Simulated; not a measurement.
**What other settings do to the phonons of Ac (Fm-3m, 1 atom in the cell)**

Which inputs matter for the phonons of Ac (Fm-3m, 1 atom in the cell), and which break the run?

Calculated with an electronic-structure code; DFT PBEsol, scalar-relativistic, plane waves, PAW.

## 1. Set-up

It takes space group Fm-3m (No. 225, cubic). The conventional cell has a = 5.311 Å, b = 5.311 Å, c = 5.311 Å, α = 90.00°, β = 90.00°, γ = 90.00°. Nearest to Ac lie 12 Ac at 3.76 Å.

## 2. Phonons on a q mesh

Stability and thermal properties need the whole zone. Linear response on a 4×4×4 q mesh gives force constants as far as a supercell of that size would.

input.yaml reads:

```yaml
crystal:
  lattice:
    - [0.0, 2.6555, 2.6555]
    - [2.6555, 0.0, 2.6555]
    - [2.6555, 2.6555, 0.0]
  atoms:
    - { symbol: Ac, position: [0.0, 0.0, 0.0] }
kpoints:
  mp_grid: { grid: [16, 16, 16] }
hamiltonian:
  xc: pbesol
scf:
  occupations: { method: methfessel_paxton, width: 0.2 }
output:
  eigenvalues: true
phonons:
  method: dfpt
  qmesh: [4, 4, 4]
  temperatures: { t_max: 400, t_step: 50 }
  qpath:
    path:
      - [[0.0, 0.0, 0.0], [0.5, 0.0, 0.5], [0.625, 0.25, 0.625]]
      - [[0.375, 0.375, 0.75], [0.0, 0.0, 0.0], [0.5, 0.5, 0.5], [0.5, 0.25, 0.75], [0.5, 0.0, 0.5]]
    npoints: 10
```

On the command line:

```
dft run input.yaml --threads 4 --pin off --max-ram 14336MiB --backend cpu --events-out ev --progress --plain --runs-dir out
```

Numbers of over 12 decimals in the logs are rounded to 6 here.

Log:

```text
Engine: dft, aarch64-unknown-linux-gnu
Pseudopotentials: kind: paw
Pseudopotential: Ac, paw, valence charge 21, recommended cutoff 590 eV (normal), Ac.paw
Functional definition: PBEsol
  exchange = pbesol_x
  correlation = pbesol_c
Crystal: 1 atoms, lattice volume = 37.451 Å³
Basis set: ecut = 590 eV, 1243 PW (Γ), exchange–correlation on 72×72×72 points (8 copies of the dense FFT grid, shifted against one another)
Bands: 15, of which v1, the nominal top of the filled ones, is band 11 counted from 1 (10 counted from 0)
Symmetry: 48 space group operations
k-points: 145 of 4096
Non-local potential: Ac, projectors of the file, l = 0: 3, l = 1: 3, l = 2: 3, l = 3: 3
PAW form: soft (Blöchl's): semilocal exchange-correlation on the pseudo side does not see the compensation charge
PAW frozen core: Ac, regenerated for the run's functional, and the local potential with it (the file was generated under x = pbe(κ = 0.804, μ = 0.219515), c = pbe(β = 0.066725))
PAW one-centre angular grid: Ac, 590 points (default); XC on 64 Gauss nodes
Initial density: superposition of atomic densities (chi_scale 0.1, normalization cell)
Initial wavefunctions: pseudopotential atomic-orbital guess
Functional: x = pbesol(κ = 0.804, μ = 0.123457), c = pbesol(β = 0.046)
SCF iter   1: F=—  HF=-15858.367716 eV  |F-HF|=—  |Δ(HF+E_count)|=         —  Δρ=1.24e-2  dr2=8.68e-2  ethr=3.10e-3  ⟨swp⟩=7.6  Hψ=14112  notcnv=0
preconditioner: auto → Kerker (q_TF=auto, 2.478 Å⁻¹)  [metal: Δε(μ)=0.057 eV  Ē_g=13.113 eV  σ=0.200 eV  W_gap=0.23  n_scr=14 (ndim 8)  ℏωp=18.2 eV  f_vac=0.000  D(μ)=1.76/eV (n_scr^D=14)]
SCF iter   2: F=—  HF=-15858.343225 eV  |F-HF|=—  |Δ(HF+E_count)|=   2.45e-2  S|Δr|=    0.00e0  Δρ=7.59e-3  dr2=3.48e-2  ethr=4.13e-4  ⟨swp⟩=1.8  Hψ=3545  notcnv=0  defer=9
SCF iter   3: F=—  HF=-15858.327477 eV  |F-HF|=—  |Δ(HF+E_count)|=   1.57e-2  S|Δr|=    0.00e0  Δρ=1.39e-3  dr2=5.35e-4  ethr=1.66e-4  ⟨swp⟩=2.0  Hψ=3564  notcnv=0  defer=9
SCF iter   4: F=—  HF=-15858.327371 eV  |F-HF|=—  |Δ(HF+E_count)|=   1.06e-4  S|Δr|=    0.00e0  Δρ=3.40e-4  dr2=2.16e-5  ethr=2.55e-6  ⟨swp⟩=2.4  Hψ=3511  notcnv=0  defer=9
SCF iter   5: F=—  HF=-15858.327372 eV  |F-HF|=—  |Δ(HF+E_count)|=   1.41e-6  S|Δr|=    0.00e0  Δρ=7.28e-5  dr2=1.09e-6  ethr=1.03e-7  ⟨swp⟩=3.0  Hψ=3942  notcnv=0  defer=9
SCF iter   6: F=—  HF=-15858.327369 eV  |F-HF|=—  |Δ(HF+E_count)|=   3.32e-6  S|Δr|=    0.00e0  Δρ=1.14e-5  dr2=2.59e-8  ethr=5.18e-9  ⟨swp⟩=2.0  Hψ=3695  notcnv=0  defer=9
SCF iter   7: F=—  HF=-15858.327369 eV  |F-HF|=—  |Δ(HF+E_count)|=   3.59e-9  S|Δr|=    0.00e0  Δρ=2.45e-6  dr2=1.17e-9  ethr=1.23e-10  ⟨swp⟩=3.0  Hψ=3820  notcnv=0  defer=9
SCF iter   8: F=—  HF=-15858.327369 eV  |F-HF|=—  |Δ(HF+E_count)|=  1.93e-10  S|Δr|=    0.00e0  Δρ=5.44e-7  dr2=4.33e-11  ethr=5.57e-12  ⟨swp⟩=2.5  Hψ=3687  notcnv=0  defer=9
SCF iter   9: F=-15858.327369 eV  HF=-15858.327369 eV  |F-HF|=5.46e-12  |Δ(HF+E_count)|=  1.27e-11  S|Δr|=    0.00e0  Δρ=5.48e-8  dr2=9.54e-13  ethr=1.00e-12  ⟨swp⟩=7.5  Hψ=12679  notcnv=0
SCF 1 converged in 9 iterations: F = -15858.327369 eV  dr2 = 9.54e-13
  greatest PAW one-centre occupation: 0.994 electrons in one spin orbital (limit 2), on the Ac atom at site 0 (counted from 0), in its partial waves of l = 2
NSCF: frozen V_eff on 145 k-points
NSCF: frozen V_eff on 349 k-points
DFPT response loops at q = (0, 0, 0) (fractional): preconditioner auto → Kerker (q_TF=auto, 2.478 Å⁻¹) (partly filled bands, converged f_vac=0.000); β = 1.00, the filter's whole step (`scf.mixing.beta` (0.50) is not read by the response loops under this deck's `scf.mixing.preconditioner`; to damp them name `kerker` or `kerker_dos`, under which they read `scf.mixing.beta`, and type it under 1.00, their step now; both keys bind the ground state too); Broyden in place of MSR1
NSCF: frozen V_eff on 4352 k-points
DFPT response loops at q = (0, 0, 0.25) (fractional): mixed as the last ones told, above
NSCF: frozen V_eff on 2196 k-points
DFPT response loops at q = (0, 0, -0.5) (fractional): mixed as the last ones told, above
NSCF: frozen V_eff on 2320 k-points
DFPT response loops at q = (0, 0.25, 0.25) (fractional): mixed as the last ones told, above
NSCF: frozen V_eff on 8192 k-points
DFPT response loops at q = (0, 0.25, -0.5) (fractional): mixed as the last ones told, above
NSCF: frozen V_eff on 4352 k-points
DFPT response loops at q = (0, 0.25, -0.25) (fractional): mixed as the last ones told, above
NSCF: frozen V_eff on 1242 k-points
DFPT response loops at q = (0, -0.5, -0.5) (fractional): mixed as the last ones told, above
NSCF: frozen V_eff on 2320 k-points
DFPT response loops at q = (0.25, -0.5, -0.25) (fractional): mixed as the last ones told, above
SCF converged after 9 iterations
Stability not checked: this state was not tested for a lower state beside it, because cold or Methfessel-Paxton smearing, or corrected tetrahedra, fill the levels in a way that the test cannot read (fill_not_monotonic; see scf.lower_state_search)
Free energy (F): -15858.327369 eV
Harris-Foulkes:  -15858.327369 eV  (|F-HF|=5.46e-12)
Internal energy: -15858.325709 eV  (E = F + TS)
E sigma→0 (E₀):  -15858.326954 eV
Entropy (-TS):   -0.001660 eV (-1.660 meV/atom)
Fermi energy:    15.352398 eV
--- Per-component energies (eV) ---
  E_band       = -584.438815
  E_kinetic    = 398.751207
  E_local      = -3158.863175  (includes V_loc(G=0)·N_el)
  E_nonlocal   = 634.479543
  E_hartree    = 1101.704344
  E_xc         = -614.252972
  E_vxc        = -224.555581  (∫ρ·V_xc dr)
  E_paw        = -11479.374857  (= ΣΔE_a)
  E_vpaw       = -437.660328  (= ΣTr[D̂ρ^β])
  E_aug_tail   = 0.000800  (compensation charges beyond the density's cutoff)
  E_ewald      = -2741.008407
  E_core_change = 0.237809  (= ΣΔE_core)
  E_smearing   = -0.001660  (= −TS)
  E_closure    = -0.000000  (closes the sum)
  Σ components = -15858.327369   (vs F -15858.327369, Δ=0.00e0)
--- Band table (eV; the first three rows and the last of 145) ---
  k-point 0: bands = [... 7 lower, 1.3029, 1.3029, 11.0435, 17.0334, 17.0334, 17.0334, 17.7601, 19.4624]
  k-point 1: bands = [... 7 lower, 1.2917, 1.2917, 11.2093, 16.6558, 17.0792, 17.0792, 18.2012, 19.2528]
  k-point 2: bands = [... 7 lower, 1.2598, 1.2598, 11.6551, 16.1898, 17.1898, 17.1898, 18.7334, 18.9286]
  k-point 144: bands = [... 7 lower, -0.1600, 0.4421, 14.4432, 16.0433, 16.0433, 17.0331, 19.9982, 19.9982]
--- Phonons (Γ-DFPT): 1 representative perturbation + reference (Σ response iterations 3) ---
  ASR residual: 1.154e-4 → 0.000e0 eV/Å²; symmetrization residual: 6.548e-11 eV/Å²
  ASR residual per site (eV/Å²): 1.15e-4
  Γ frequencies (cm⁻¹): 0.00 0.00 0.00
--- Phonons (arbitrary-q DFPT): 8 irreducible q on the 4×4×4 mesh ---
  q = [0.0000, 0.0000, 0.0000] (star 1, of the zone-centre solve; hermiticity 1.29e-8, symmetrization 5.67e-7): -0.00 0.00 0.00
  q = [0.0000, 0.0000, 0.2500] (star 8, 1 solved perturbation on 2176 of 4096 k-point pairs; hermiticity 8.36e-13, symmetrization 3.51e-11): 32.11 32.11 65.50
  q = [0.0000, 0.0000, -0.5000] (star 4, 1 solved perturbation on 1098 of 4096 k-point pairs; hermiticity 6.21e-13, symmetrization 1.71e-11): 23.21 23.21 82.56
  q = [0.0000, 0.2500, 0.2500] (star 6, 2 solved perturbations in 1808 linear systems a pass and spin channel, the states on 1160 of 4096 k-point pairs; hermiticity 1.18e-12, symmetrization 2.02e-12): 50.45 50.45 55.97
  q = [0.0000, 0.2500, -0.5000] (star 24, 2 solved perturbations in 6272 linear systems a pass and spin channel, the states on 4096 of 4096 k-point pairs; hermiticity 1.60e-6, symmetrization 2.18e-11): 45.57 58.55 71.25
  q = [0.0000, 0.2500, -0.2500] (star 12, 2 solved perturbations in 3336 linear systems a pass and spin channel, the states on 2176 of 4096 k-point pairs; hermiticity 3.81e-13, symmetrization 9.43e-12): 42.12 62.37 68.18
  q = [0.0000, -0.5000, -0.5000] (star 3, 2 solved perturbations in 970 linear systems a pass and spin channel, the states on 621 of 4096 k-point pairs; hermiticity 5.58e-13, symmetrization 1.38e-12): 61.74 61.74 97.76
  q = [0.2500, -0.5000, -0.2500] (star 6, 2 solved perturbations in 1749 linear systems a pass and spin channel, the states on 1160 of 4096 k-point pairs; hermiticity 8.13e-13, symmetrization 9.11e-12): 60.93 61.87 61.87
  sum rule: each row above includes the acoustic sum rule's correction from the zone centre's row sums; it moved no ω² by more than (0.37 cm⁻¹)²
  mesh force constants: q→R imaginary residual 0.00e0; ASR residual 1.154e-4 → 0.000e0 eV/Å²; symmetrization residual 8.882e-16 eV/Å²
  interpolated dispersion: 62 rows × 3 modes
  density of states and harmonic sums: on the 20×20×20 q-mesh, interpolated from the force constants of a 4×4×4 supercell (no non-analytic term)
  largest difference from the sums on the solved wave vectors: F 3.59e-3 eV, S 1.30e-5 and C_V 4.01e-6 eV/K
  zero-point energy: 0.010288 eV/cell   skipped modes (ω ≤ 0): 3   left out of the sums: 1.25e-4 of the cell's modes: C_V's classical limit lies that fraction below 3 k_B per atom; for a crystal, a wire or a layer, F and S can be off by more, and a phonons.interpolated_qmesh denser along its periods is the remedy for the sampling
```

Elapsed: 7 min, on 4 threads of Arm Neoverse V2, shared host; peak memory 8.1 GiB.

In the SCF lines HF is the Harris–Foulkes energy and dr2 the Hartree energy of the density residual, in eV; the loop may stop once dr2 is under the threshold and the program's other checks hold. Hψ counts applications of the Hamiltonian.

This step gave:

```
volume per atom                                         : 37.45 Å³
gap on the k-mesh                                       : 0 eV
sum-rule residual before enforcement                    : 1.15e-4 eV/Å²
lowest frequency on the path                            : 0 cm⁻¹
highest frequency on the path or at a solved wavevector : 97.8 cm⁻¹
mean frequency                                          : 55.3 cm⁻¹
Debye temperature (second moment)                       : 106 K
logarithmic mean frequency                              : 53.1 cm⁻¹
lowest mode on the q mesh (acoustic modes at Γ apart)   : 23.21 cm⁻¹
zero-point energy per atom                              : 10.29 meV
heat capacity at 300 K                                  : 24.78 J/(mol atoms K)
vibrational entropy at 300 K                            : 59.13 J/(mol atoms K)
```

Frequencies (cm⁻¹) solved at each irreducible wavevector; negative means imaginary. Frequencies by wavevector, by row:

```tsv
q in reciprocal lattice units	star	mode 1	mode 2	mode 3
0 0 0	1	0	0	0
0 0 0.25	8	32.1	32.1	65.5
0 0 -0.5	4	23.2	23.2	82.6
0 0.25 0.25	6	50.5	50.5	56
0 0.25 -0.5	24	45.6	58.5	71.2
0 0.25 -0.25	12	42.1	62.4	68.2
0 -0.5 -0.5	3	61.7	61.7	97.8
0.25 -0.5 -0.25	6	60.9	61.9	61.9
```

Symmetry leaves 8 wavevectors to solve. The lowest mode among them, the acoustic zeros apart, lies at q = (0, 0, -0.5) and is real, 23.2 cm⁻¹.

## 3. Test: a typed displacement of 0.002 Å

The change under test: a typed displacement of 0.002 Å. A short step drowns in force noise and a long one picks up anharmonic terms. Against the base run the input also has finite displacements, to which this key belongs, in place of linear response, in a 2×2×2 supercell.

input.yaml: that of step 2 with these lines changed.

```diff
@@ -16,4 +16,4 @@
 phonons:
-  method: dfpt
-  qmesh: [4, 4, 4]
+  method: fd
+  supercell: [2, 2, 2]
   temperatures: { t_max: 400, t_step: 50 }
@@ -24 +24,2 @@
     npoints: 10
+  amplitude: 0.002
```

Log:

```text
[...]
Crystal: 8 atoms, lattice volume = 299.612 Å³
Basis set: ecut = 590 eV, 9721 PW (Γ), exchange–correlation on 144×144×144 points (8 copies of the dense FFT grid, shifted against one another)
Bands: 106, of which v1, the nominal top of the filled ones, is band 84 counted from 1 (83 counted from 0)
Symmetry: 384 space group operations
k-points: 29 of 512
[...]
SCF iter   1: F=—  HF=-126866.618953 eV  |F-HF|=—  |Δ(HF+E_count)|=         —  Δρ=5.43e-8  dr2=7.78e-12  ethr=1.00e-12  ⟨swp⟩=3.0  Hψ=7808  notcnv=0
[...]
SCF iter   2: F=-126866.618953 eV  HF=-126866.618953 eV  |F-HF|=2.91e-11  |Δ(HF+E_count)|=  1.46e-11  S|Δr|=    0.00e0  Δρ=3.55e-8  dr2=3.60e-12  ethr=1.00e-12  ⟨swp⟩=3.0  Hψ=7309  notcnv=0
SCF 1 converged in 2 iterations: F = -126866.618953 eV  dr2 = 3.60e-12
[...]
Symmetry: 8 space group operations
k-points: 59 of 512 (time reversal used)
iter 1 solved again at ethr=1.56e-8 eV; its pass at ethr=3.10e-3 eV (dr2=2.62e-5 eV) is discarded
[...]
SCF iter   7: F=-126866.618948 eV  HF=-126866.618948 eV  |F-HF|=1.46e-11  |Δ(HF+E_count)|=  1.46e-11  S|Δr|=    0.00e0  Δρ=1.52e-8  dr2=5.43e-13  ethr=1.00e-12  ⟨swp⟩=7.1  Hψ=27269  notcnv=0
SCF 2 converged in 7 iterations: F = -126866.618948 eV  dr2 = 5.43e-13
[...]
SCF converged after 2 iterations
[...]
Free energy (F): -126866.618953 eV
[...]
Internal energy: -126866.605673 eV  (E = F + TS)
E sigma→0 (E₀):  -126866.615633 eV
Entropy (-TS):   -0.013280 eV (-1.660 meV/atom)
Fermi energy:    15.352398 eV
[...]
--- Band table (eV; the first three rows and the last of 29) ---
  k-point 0: bands = [... 80 lower, 13.6170, 13.6170, 13.6170, 16.7345, 16.7345, 16.7345, 16.7345, 16.7345, ... 18 higher]
  k-point 1: bands = [... 80 lower, 13.7217, 13.7217, 13.7217, 16.3120, 16.3120, 16.3120, 16.6558, 16.7746, ... 18 higher]
  k-point 2: bands = [... 80 lower, 14.0563, 14.0563, 14.0563, 15.7441, 15.7441, 15.7441, 16.1898, 16.8890, ... 18 higher]
  k-point 28: bands = [... 80 lower, 15.0617, 15.0617, 15.0617, 15.0617, 15.5481, 15.5481, 15.5481, 15.5481, ... 18 higher]
--- Phonons: 1 displaced member + reference (amplitude 0.002 Å, Σ member SCF iterations 7) ---
  symmetry images taken by strict's conditions (phonons.symmetry_images: auto; settled by no image being taken that strict refuses)
  ASR residual: 1.791e-5 → 0.000e0 eV/Å²; symmetrization residual: 1.776e-15 eV/Å²
  largest component of a force at the reference: 2.7e-28 eV/Å
  ASR residual per site (eV/Å²): 1.79e-5
  Γ frequencies (cm⁻¹): 0.00 0.00 0.00
[...]
```

Elapsed: 84 s, on 4 threads; peak memory 3.5 GiB; 5.6 min of CPU time.

Numbers from this step:

```yaml
atoms_in_the_supercell: 8
sum_rule_residual_before_enforcement: 1.79e-5 eV/Å²
mean_frequency: 55 cm⁻¹
debye_temperature_second_moment: 109 K
logarithmic_mean_frequency: 50.1 cm⁻¹
zero_point_energy_per_atom: 10.23 meV
vibrational_entropy_at_300_k: 60.57 J/(mol atoms K)
```

With no gap, or one that is small against the smearing, the frequencies hang on the k mesh and the smearing, most of all near Kohn anomalies.

## 4. Test: Methfessel-Paxton smearing 0.05 eV

The change under test: Methfessel-Paxton smearing 0.05 eV. Smearing changes how the states near the Fermi level or the gap screen a displacement. Against the base run the input also has a 2×2×2 q mesh.

input.yaml, the sections that differ from step 3:

```yaml
scf:
  occupations: { method: methfessel_paxton, width: 0.05 }
phonons:
  method: dfpt
  qmesh: [2, 2, 2]
  temperatures: { t_max: 400, t_step: 50 }
  qpath:
    path:
      - [[0.0, 0.0, 0.0], [0.5, 0.0, 0.5], [0.625, 0.25, 0.625]]
      - [[0.375, 0.375, 0.75], [0.0, 0.0, 0.0], [0.5, 0.5, 0.5], [0.5, 0.25, 0.75], [0.5, 0.0, 0.5]]
    npoints: 10
# crystal, kpoints, hamiltonian, output: as in step 3
```

Log:

```text
[...]
Crystal: 1 atoms, lattice volume = 37.451 Å³
Basis set: ecut = 590 eV, 1243 PW (Γ), exchange–correlation on 72×72×72 points (8 copies of the dense FFT grid, shifted against one another)
Bands: 15, of which v1, the nominal top of the filled ones, is band 11 counted from 1 (10 counted from 0)
[... 1 set-up line as in the run before ...]
k-points: 145 of 4096
[...]
SCF iter   1: F=—  HF=-15858.368214 eV  |F-HF|=—  |Δ(HF+E_count)|=         —  Δρ=1.24e-2  dr2=8.68e-2  ethr=3.10e-3  ⟨swp⟩=8.4  Hψ=15196  notcnv=0
[...]
SCF iter   9: F=-15858.327880 eV  HF=-15858.327880 eV  |F-HF|=0.00e0  |Δ(HF+E_count)|=  1.82e-11  S|Δr|=    0.00e0  Δρ=7.11e-8  dr2=1.02e-12  ethr=1.00e-12  ⟨swp⟩=8.3  Hψ=11350  notcnv=0
SCF 1 converged in 9 iterations: F = -15858.327880 eV  dr2 = 1.02e-12
[...]
NSCF: frozen V_eff on 145 k-points
[...]
SCF converged after 9 iterations
[...]
Free energy (F): -15858.327880 eV
[...]
Internal energy: -15858.328401 eV  (E = F + TS)
E sigma→0 (E₀):  -15858.328010 eV
Entropy (-TS):   0.000521 eV (0.521 meV/atom)
Fermi energy:    15.358626 eV
[...]
--- Band table (eV; the first three rows and the last of 145) ---
  k-point 0: bands = [... 7 lower, 1.3026, 1.3026, 11.0435, 17.0332, 17.0332, 17.0332, 17.7596, 19.4622]
  k-point 1: bands = [... 7 lower, 1.2913, 1.2913, 11.2094, 16.6555, 17.0790, 17.0790, 18.2008, 19.2527]
  k-point 2: bands = [... 7 lower, 1.2595, 1.2595, 11.6551, 16.1895, 17.1896, 17.1896, 18.7331, 18.9285]
  k-point 144: bands = [... 7 lower, -0.1604, 0.4418, 14.4435, 16.0430, 16.0430, 17.0331, 19.9979, 19.9979]
[...]
ASR residual: 2.026e-4 → 0.000e0 eV/Å²; symmetrization residual: 2.280e-10 eV/Å²
  ASR residual per site (eV/Å²): 2.03e-4
  Γ frequencies (cm⁻¹): 0.00 0.00 0.00
--- Phonons (arbitrary-q DFPT): 3 irreducible q on the 2×2×2 mesh ---
[...]
interpolated dispersion: 62 rows × 3 modes
[...]
```

Wall time 61 s (4 threads); peak memory 2.6 GiB.

Numbers from this step:

| Property | Result |
| --- | --- |
| sum-rule residual before enforcement | 2.03e-4 eV/Å² |
| highest frequency on the path or at a solved wavevector | 95.84 cm⁻¹ |
| mean frequency | 57.3 cm⁻¹ |
| Debye temperature (second moment) | 112 K |
| logarithmic mean frequency | 53.4 cm⁻¹ |
| lowest mode on the q mesh (acoustic modes at Γ apart) | 32.08 cm⁻¹ |
| zero-point energy per atom | 10.66 meV |
| heat capacity at 300 K | 24.77 J/(mol atoms K) |
| vibrational entropy at 300 K | 58.98 J/(mol atoms K) |

Frequencies (cm⁻¹) solved at each irreducible wavevector; negative means imaginary. Frequencies by wavevector, by row:

```tsv
q in reciprocal lattice units	star	mode 1	mode 2	mode 3
0 0 0	1	0	0	0
0 0 -0.5	4	32.1	32.1	84.4
0 -0.5 -0.5	3	62.5	62.5	95.8
```

With Methfessel-Paxton smearing 0.05 eV the modes at the wavevectors that both meshes hold move by up to 8.9 cm⁻¹.

## 5. What came out

```yaml
highest_frequency_base_4x4x4: 97.8 cm⁻¹
highest_frequency_a_typed_displacement_of_0p002_a_2x2x2: 97.8 cm⁻¹
highest_frequency_methfessel_paxton_smearing_0p05_ev_2x2x2: 95.8 cm⁻¹
```

With Methfessel-Paxton smearing 0.05 eV the modes at the wavevectors that both meshes hold move by up to 8.9 cm⁻¹. The volume was held at that of the database entry and not relaxed, so the modes belong to a cell under 3.81 GPa at this level. With no gap, or one that is small against the smearing, the frequencies hang on the k mesh and the smearing, most of all near Kohn anomalies. Spin-orbit coupling is left out, which can matter for the heavy elements here. These are harmonic frequencies at zero temperature: anharmonic shifts, linewidths and thermal expansion are left out.

[Logs are printed without paths, hosts, clocks, repeated set-up lines and the standing remarks that a program may print on its own settings, such as how far it seeks lower states.]

[Hosts, paths, dates, database ids (printed as entryN), source tags and the programs' standing remarks are cut or masked in the printed files.]
